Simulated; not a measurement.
# CsSn2Br5 (I4/mcm): band gap by G0W0 on LDA

How far does one-shot GW move the LDA gap of CsSn2Br5 (I4/mcm)?

Calculated with an electronic-structure code; LDA, then G0W0 on it, plane waves, PAW.

**What was measured.**

- Gap 3.2 eV: optical gap from absorption edge; UV-vis absorption spectroscopy; film (“Versatile vapor phase deposition approach to cesium tin bromide materials CsSnBr3, CsSn2Br5 and Cs2SnBr6”, 2020, pmc:9055831).

## (1) The structure

It takes space group I4/mcm (No. 140, tetragonal). Conventional cell: a = 8.483 Å, b = 8.483 Å, c = 15.280 Å, α = 90.00°, β = 90.00°, γ = 90.00°. Nearest to Cs lie 10 Br at 3.69 to 3.82 Å. Nearest to Sn lie 4 Br at 2.74 to 3.11 Å. Br has 4 Sn at 3.11 Å and 2 Cs at 3.82 Å nearest. Br has 3 Sn at 2.74 to 3.50 Å and 2 Cs at 3.69 Å nearest. Farther neighbours and most contacts between anions are not listed.

Coordinates:

```cif
data_structure
_symmetry_space_group_name_H-M 'I4/mcm'
_symmetry_Int_Tables_number 140
_cell_length_a 8.4830
_cell_length_b 8.4830
_cell_length_c 15.2800
_cell_angle_alpha 90.000
_cell_angle_beta 90.000
_cell_angle_gamma 90.000
_cell_volume 1099.57
loop_
_atom_site_label
_atom_site_type_symbol
_atom_site_symmetry_multiplicity
_atom_site_Wyckoff_symbol
_atom_site_fract_x
_atom_site_fract_y
_atom_site_fract_z
_atom_site_occupancy
Cs1 Cs 4 a 0.50000 0.50000 0.25000 1
Sn1 Sn 8 h 0.31910 0.81910 0.00000 1
Br1 Br 4 c 0.50000 0.50000 0.00000 1
Br2 Br 16 l 0.16020 0.66020 0.12840 1
```

The cell and positions come from the Crystallography Open Database and are kept as given unless a step says otherwise. Spin-orbit coupling is left out unless a step names it. The default PAW set here is soft_2. Its files were made with PBE.

## (2) Bands along the symmetry lines

Levels along a band path and on the mesh show where this functional puts the band edges.

This step: DFT, LDA, plane waves, PAW.

File input.yaml:

```yaml
crystal:
  lattice:
    - [-4.2415, 4.2415, 7.64]
    - [4.2415, -4.2415, 7.64]
    - [4.2415, 4.2415, -7.64]
  atoms:
    - { symbol: Cs, position: [0.75, 0.75, 0.0] }
    - { symbol: Cs, position: [0.25, 0.25, 0.0] }
    - { symbol: Sn, position: [0.8191, 0.3191, 0.1382] }
    - { symbol: Sn, position: [0.3191, 0.1809, 0.5] }
    - { symbol: Sn, position: [0.1809, 0.6809, 0.8618] }
    - { symbol: Sn, position: [0.6809, 0.8191, 0.5] }
    - { symbol: Br, position: [0.5, 0.5, 0.0] }
    - { symbol: Br, position: [0.0, 0.0, 0.0] }
    - { symbol: Br, position: [0.7886, 0.2886, 0.8204] }
    - { symbol: Br, position: [0.2886, 0.4682, 0.5] }
    - { symbol: Br, position: [0.4682, 0.9682, 0.1796] }
    - { symbol: Br, position: [0.9682, 0.7886, 0.5] }
    - { symbol: Br, position: [0.7114, 0.5318, 0.5] }
    - { symbol: Br, position: [0.2114, 0.7114, 0.1796] }
    - { symbol: Br, position: [0.0318, 0.2114, 0.5] }
    - { symbol: Br, position: [0.5318, 0.0318, 0.8204] }
kpoints:
  mp_grid: { grid: [4, 4, 4] }
  band_path:
    path:
      - [[0.0, 0.0, 0.0], [0.0, 0.0, 0.5], [0.25, 0.25, 0.25], [0.0, 0.5, 0.0], [0.0, 0.0, 0.0], [0.5, 0.5, -0.5], [0.32705348, 0.67294652, -0.32705348]]
      - [[-0.32705348, 0.32705348, 0.32705348], [0.0, 0.0, 0.0]]
      - [[0.0, 0.0, 0.5], [-0.15410695, 0.15410695, 0.5]]
      - [[0.5, 0.5, -0.15410695], [0.5, 0.5, -0.5]]
    npoints: 10
hamiltonian:
  xc: lda
scf:
  occupations: { method: fermi_dirac, width: 0.02 }
  n_extra_bands: 9
output:
  eigenvalues: true
  write_density: true
  write_potential: true
  elf: true
  volumetric_format: npy
```

Started as:

```sh
$ dft run input.yaml --threads 3 --pin off --max-ram 92160MiB --backend cuda --events-out ev --progress --plain --runs-dir out --devices 1 --max-vram 13GiB  # rebuilt from the run's record
```

Numbers of over 12 decimals in the logs are rounded to 6 here.

What it wrote:

```text
scf.n_extra_bands = 9 over 72 filled bands (N_el = 144.0): the run solves 81 bands
GPUs: using 1 of 1 available (devices: 1).
Engine: dft, x86_64-unknown-linux-gnu
Pseudopotentials: kind: paw
Pseudopotential: Cs, paw, valence charge 9, recommended cutoff 420 eV (normal), Cs.paw
Pseudopotential: Sn, paw, valence charge 14, recommended cutoff 420 eV (normal), Sn.paw
Pseudopotential: Br, paw, valence charge 7, recommended cutoff 420 eV (normal), Br.paw
Functional definition: SPW92
  exchange = slater_x
  correlation = pw_c
device memory: the entry about to start is reckoned to put 7.0 GiB on a device that reports 50.7 GiB free (of which the cap on the GPU budget leaves the run 13.0 GiB)
GPU FFT provider: cuFFT
GPU libraries: cuBLAS 13.8.2, cuFFT 12.4.0, cuSOLVER 12.3.4
Crystal: 16 atoms, lattice volume = 549.784 Å³
Basis set: ecut = 420 eV, 10805 PW (Γ)
Bands: 81, of which v1, the nominal top of the filled ones, is band 72 counted from 1 (71 counted from 0)
Symmetry: 16 space group operations
Space group: I4/mcm (ITA 140), of the structure as read, at distance tolerance 8.2e-5 Å
k-points: 13 of 64
Non-local potential: Cs, projectors of the file, l = 0: 3, l = 1: 2, l = 2: 2, l = 3: 2
Non-local potential: Sn, projectors of the file, l = 0: 2, l = 1: 2, l = 2: 2, l = 3: 2
Non-local potential: Br, projectors of the file, l = 0: 2, l = 1: 2, l = 2: 2
PAW form: soft (Blöchl's): semilocal exchange-correlation on the pseudo side does not see the compensation charge
PAW frozen core: Cs, regenerated for the run's functional, and the local potential with it (the file was generated under x = pbe(κ = 0.804, μ = 0.219515), c = pbe(β = 0.066725))
PAW frozen core: Sn, regenerated for the run's functional, and the local potential with it (the file was generated under x = pbe(κ = 0.804, μ = 0.219515), c = pbe(β = 0.066725))
PAW frozen core: Br, regenerated for the run's functional, and the local potential with it (the file was generated under x = pbe(κ = 0.804, μ = 0.219515), c = pbe(β = 0.066725))
PAW one-centre angular grid: Cs, 194 points (default); XC on 64 Gauss nodes
PAW one-centre angular grid: Sn, 590 points (default); XC on 64 Gauss nodes
PAW one-centre angular grid: Br, 110 points (default); XC on 64 Gauss nodes
Initial density: superposition of atomic densities (neutral atoms: chi_scale 0, normalization atom), corrected by the library's trained network
Initial wavefunctions: pseudopotential atomic-orbital guess
GPU buffer pool allocated for 373248 grid points (all kernels)
GPU transforms: local potential and band sums: pruned to the plane-wave sphere, on 72×72×72
Functional: x = slater, c = lda
SCF iter   1: F=—  HF=-61482.900252 eV  |F-HF|=—  |Δ(HF+E_count)|=         —  Δρ=4.11e-3  dr2=6.11e-2  ethr=1.77e-3  ⟨swp⟩=7.6  Hψ=4657  notcnv=0
preconditioner: auto → Resta (q_TF=auto, 2.182 Å⁻¹)  ε∞=4.4  [insulator: Δε(μ)=2.208 eV  Ē_g=8.610 eV  σ=0.020 eV  W_gap=1.00  n_scr=88 (ndim 8)  ℏωp=15.8 eV  f_vac=0.054  D(μ)=0.00/eV (n_scr^D=0)  ε∞_Penn≈4.4]
SCF iter   2: F=—  HF=-61482.885513 eV  |F-HF|=—  |Δ(HF+E_count)|=   1.47e-2  Δρ=2.26e-3  dr2=2.01e-2  ethr=4.24e-5  ⟨swp⟩=2.9  Hψ=2039  notcnv=0  defer=47
SCF iter   3: F=—  HF=-61482.880501 eV  |F-HF|=—  |Δ(HF+E_count)|=   5.01e-3  Δρ=3.59e-4  dr2=8.15e-4  ethr=1.40e-5  ⟨swp⟩=2.0  Hψ=2012  notcnv=0  defer=47
SCF iter   4: F=—  HF=-61482.880381 eV  |F-HF|=—  |Δ(HF+E_count)|=   1.20e-4  Δρ=1.29e-4  dr2=1.14e-4  ethr=5.66e-7  ⟨swp⟩=2.0  Hψ=1942  notcnv=0  defer=47
SCF iter   5: F=—  HF=-61482.880250 eV  |F-HF|=—  |Δ(HF+E_count)|=   1.31e-4  Δρ=4.65e-5  dr2=1.71e-5  ethr=7.90e-8  ⟨swp⟩=2.0  Hψ=1932  notcnv=0  defer=47
SCF iter   6: F=—  HF=-61482.880739 eV  |F-HF|=—  |Δ(HF+E_count)|=   4.89e-4  Δρ=1.84e-5  dr2=2.26e-6  ethr=1.18e-8  ⟨swp⟩=2.6  Hψ=1663  notcnv=0  defer=47
SCF iter   7: F=—  HF=-61482.880738 eV  |F-HF|=—  |Δ(HF+E_count)|=   4.73e-7  Δρ=3.81e-6  dr2=1.34e-7  ethr=1.57e-9  ⟨swp⟩=2.0  Hψ=1928  notcnv=0  defer=47
SCF iter   8: F=-61482.880738 eV  HF=-61482.880738 eV  |F-HF|=4.12e-9  |Δ(HF+E_count)|=   4.92e-8  Δρ=8.04e-7  dr2=6.59e-9  ethr=6.94e-11  ⟨swp⟩=8.8  Hψ=3333  notcnv=0
SCF 1 converged in 8 iterations: F = -61482.880738 eV  dr2 = 6.59e-9
  greatest PAW one-centre occupation: 0.993 electrons in one spin orbital (limit 2), on the Sn atom at site 5 (counted from 0), in its partial waves of l = 2
device memory: the entry about to start is reckoned to put 6.1 GiB on a device that reports 42.5 GiB free (of which the cap on the GPU budget leaves the run 13.0 GiB)
NSCF: frozen V_eff on 94 k-points
SCF converged after 8 iterations
Free energy (F): -61482.880738 eV
Harris-Foulkes:  -61482.880738 eV  (|F-HF|=4.12e-9)
Internal energy: -61482.880738 eV  (E = F + TS)
E sigma→0 (E₀):  -61482.880738 eV
Fermi energy:    4.408746 eV
--- Per-component energies (eV) ---
  E_band       = -915.635548
  E_kinetic    = 2362.420949
  E_local      = -8744.116054  (includes V_loc(G=0)·N_el)
  E_nonlocal   = 668.024780
  E_hartree    = 4026.824215
  E_xc         = -4474.843670
  E_vxc        = -1695.906076  (∫ρ·V_xc dr)
  E_paw        = -47375.197240  (= ΣΔE_a)
  E_vpaw       = -1559.708906  (= ΣTr[D̂ρ^β])
  E_aug_tail   = -0.000006  (compensation charges beyond the density's cutoff)
  E_ewald      = -7950.299530
  E_core_change = 4.305818  (= ΣΔE_core)
  E_smearing   = -0.000000  (= −TS)
  E_closure    = -0.000000  (closes the sum)
  Σ components = -61482.880738   (vs F -61482.880738, Δ=0.00e0)
--- Band table (eV; the first three rows and the last of 13) ---
  k-point 0: bands = [... 68 lower, 2.6326, 2.7206, 3.0023, 3.0023, 5.5343, 6.1721, 6.6751, 6.8148, ... 5 higher]
  k-point 1: bands = [... 68 lower, 2.6841, 2.8937, 2.9389, 3.1525, 5.8425, 6.4509, 6.7889, 6.8806, ... 5 higher]
  k-point 2: bands = [... 68 lower, 2.9174, 2.9661, 3.0595, 3.2068, 5.8613, 5.8613, 6.7964, 6.8724, ... 5 higher]
  k-point 12: bands = [... 68 lower, 2.7649, 2.9204, 3.0500, 3.0500, 5.5212, 5.9573, 6.2022, 6.8456, ... 5 higher]
```

Elapsed: 9.7 s, on 1 × NVIDIA H100 80GB HBM3 (shared by 6 runs) with 3 threads of AMD EPYC 7R13 (Zen 3), shared host; peak memory 1.3 GiB; 14 s of CPU time.

Numbers from this step:

```
filled bands         : 72
gap                  : 2.242 eV
valence top at       : k = (0.500, 0.500, -0.223)
conduction bottom at : M
least direct gap     : 2.471 eV
```

Over mesh and path the gap is 2.242 eV, from k = (0.500, 0.500, -0.223) to k = (0.500, 0.500, -0.500). The least direct gap found is 2.471 eV, at k = (0.500, 0.500, -0.465). On the 4×4×4 mesh alone the same run gives 2.245 eV, so that mesh misses an edge of LDA: 2.245 − 2.242 = +0.003 eV.

The electronic bands at the labelled points (eV, zero at the top of the highest nominally filled band):

| point | band 69 | band 70 | band 71 | band 72 | band 73 | band 74 | band 75 | band 76 |
| --- | --- | --- | --- | --- | --- | --- | --- | --- |
| Γ | -0.65 | -0.56 | -0.28 | -0.28 | 2.26 | 2.89 | 3.40 | 3.54 |
| halfway | -0.60 | -0.39 | -0.34 | -0.13 | 2.56 | 3.17 | 3.51 | 3.60 |
| X | -0.36 | -0.31 | -0.22 | -0.07 | 2.58 | 2.58 | 3.52 | 3.59 |
| halfway | -0.34 | -0.31 | -0.20 | -0.09 | 2.58 | 2.58 | 3.56 | 3.62 |
| P | -0.31 | -0.31 | -0.15 | -0.15 | 2.58 | 2.58 | 3.63 | 3.63 |
| halfway | -0.49 | -0.49 | -0.08 | -0.08 | 2.81 | 2.81 | 3.62 | 3.62 |
| N | -0.63 | -0.63 | -0.05 | -0.05 | 3.33 | 3.33 | 3.47 | 3.47 |
| halfway | -0.57 | -0.55 | -0.22 | -0.19 | 2.67 | 3.04 | 3.34 | 3.61 |
| Γ | -0.65 | -0.56 | -0.28 | -0.28 | 2.26 | 2.89 | 3.40 | 3.54 |
| halfway | -0.56 | -0.52 | -0.25 | -0.25 | 2.25 | 2.78 | 3.12 | 3.56 |
| M | -0.51 | -0.36 | -0.23 | -0.23 | 2.24 | 2.68 | 2.92 | 3.57 |
| halfway | -0.56 | -0.42 | -0.15 | -0.15 | 2.47 | 2.83 | 3.01 | 3.58 |
| S | -0.68 | -0.49 | -0.08 | -0.04 | 2.97 | 3.19 | 3.25 | 3.58 |
| jump to S0 | -0.68 | -0.49 | -0.08 | -0.04 | 2.97 | 3.19 | 3.25 | 3.58 |
| halfway | -0.64 | -0.53 | -0.17 | -0.15 | 2.89 | 3.14 | 3.49 | 3.59 |
| Γ | -0.65 | -0.56 | -0.28 | -0.28 | 2.26 | 2.89 | 3.40 | 3.54 |
| jump to X | -0.36 | -0.31 | -0.22 | -0.07 | 2.58 | 2.58 | 3.52 | 3.59 |
| halfway | -0.43 | -0.31 | -0.21 | -0.05 | 2.59 | 2.66 | 3.54 | 3.55 |
| R | -0.57 | -0.30 | -0.21 | -0.01 | 2.59 | 2.88 | 3.42 | 3.66 |
| jump to G | -0.57 | -0.30 | -0.21 | -0.01 | 2.59 | 2.88 | 3.42 | 3.66 |
| halfway | -0.59 | -0.33 | -0.28 | -0.04 | 2.49 | 3.09 | 3.11 | 3.47 |
| M | -0.51 | -0.36 | -0.23 | -0.23 | 2.24 | 2.68 | 2.92 | 3.57 |

Valence density in the ac plane of the conventional cell at fractional y = 0.160, with atoms of Sn and Br within 0.2 Å of it. It is the smooth field of the valence electrons, not physical close to the nuclei.

Ten steps, logarithmic in the rise over the least value, from '0' (0.01 × 1e0 e/Å³) to '9' (9.40 × 1e0 e/Å³), each cell a mean:
```
221111111111125898531111
110112344432112343211111
000023544553100011111100
000023554553100000011100
100012344321000000000011
211000011100000000000012
211000000000001111100011
111000000000124444310000
001111000001245445431000
001111111101245555421000
111112455421123333211111
211124899742101111111122
111124798642111111111112
111112343311123444321101
001111110001245445421000
001111000000245445421000
111000000000123443210001
211000000000000110000012
211000111110000000000011
000012444432000000000011
000024543553100000111100
000023554543111111111100
111112333321113455321111
222111111100136899631112
```
Columns run along a (8.5 Å), rows up along c (15.3 Å), edges of the conventional cell, whose origin can differ from the input's. Atoms in or near the plane, at fractional coordinates: Sn at (0.68, 0.00), Sn at (0.32, 0.50), Br at (0.66, 0.63), Br at (0.34, 0.13), Br at (0.34, 0.87), Br at (0.66, 0.37).

ELF in the ac plane of the conventional cell at fractional y = 0.160, with atoms of Sn and Br within 0.2 Å of it. It is the smooth field of the valence electrons, not physical close to the nuclei.

Ten even steps from '_' (0.01) to '@' (0.87), each cell a mean:
```
==--::....::::------::..::====::....--::....::==
....__..::++##%%%%@@%%++::::====----::::....__..
______::**%%%%--::++@@@@++..__......::--==--..__
______::**@@@@++::++@@@@**..______..--====--..__
::::____::**@@@@@@@@%%**--__________......__....
##**--____..--==++==--..__________________..==**
**==::__________________..--++****++--..__..==**
..____..::::..________::**%%@@@@@@@@@@**..____..
__..::==++==::..______==%%@@##....**@@%%==______
____..::--::::::::::..::##@@%%++==##@@##--______
::..__....::------====::::++##%%%%##++--......::
++==::..::--::____::====..__..::::::......::--++
==--....::--::....--====....::------::......--==
....__..::::----====--::--##%%%%%%%%**--..__....
__..::--==--::......__--##@@%%::::**@@##--______
____::======::________==%%@@%%----##@@%%==______
::..____....__________..++##@@@@@@@@%%==..__..::
##++::____________________::--====--::____..++##
**++::____::++******==::__________________..--++
....____==%%@@@@@@@@@@##==..________::::....__..
______::##@@%%--..==@@@@**..______..--==++--..__
______..++%%@@++==**@@%%==....::::::::----::..__
::......::==**%%%%%%**--::--====------::..__....
++==::........::::......--====..__..----....--++
```
Columns run along a (8.5 Å), rows up along c (15.3 Å), edges of the conventional cell, whose origin can differ from the input's. Atoms in or near the plane, at fractional coordinates: Sn at (0.68, 0.00), Sn at (0.32, 0.50), Br at (0.66, 0.63), Br at (0.34, 0.13), Br at (0.34, 0.87), Br at (0.66, 0.37).

(Part 1 of 3 ends here.)

[Paths, hosts, dates, memory and timing lines, banners, echoed tables and standing remarks are left out of the program output.]

[Logs are printed without paths, hosts, clocks, repeated set-up lines and the standing remarks that a program may print on its own settings, such as how far it seeks lower states.]

[Runs of the session that timed out or met a known fault of the program may be left out.]

[Cells called generated may have been cut or substituted from an entry of the Crystallography Open Database or the Materials Project.]

[Hosts, paths, dates, database ids (printed as entryN), source tags and the programs' standing remarks are cut or masked in the printed files.]

[Where an RPA ε∞ is given, it is that of the G0W0 mesh and is not shown converged in it. Names of k-points follow the symmetry that the program found, which can be lower than the space group named. Band edges on a path are those of the sampled points; other points can move an edge, and change direct to indirect where valleys lie close.]

[Hybrid gaps are those of their k-mesh and are not shown converged in it.]
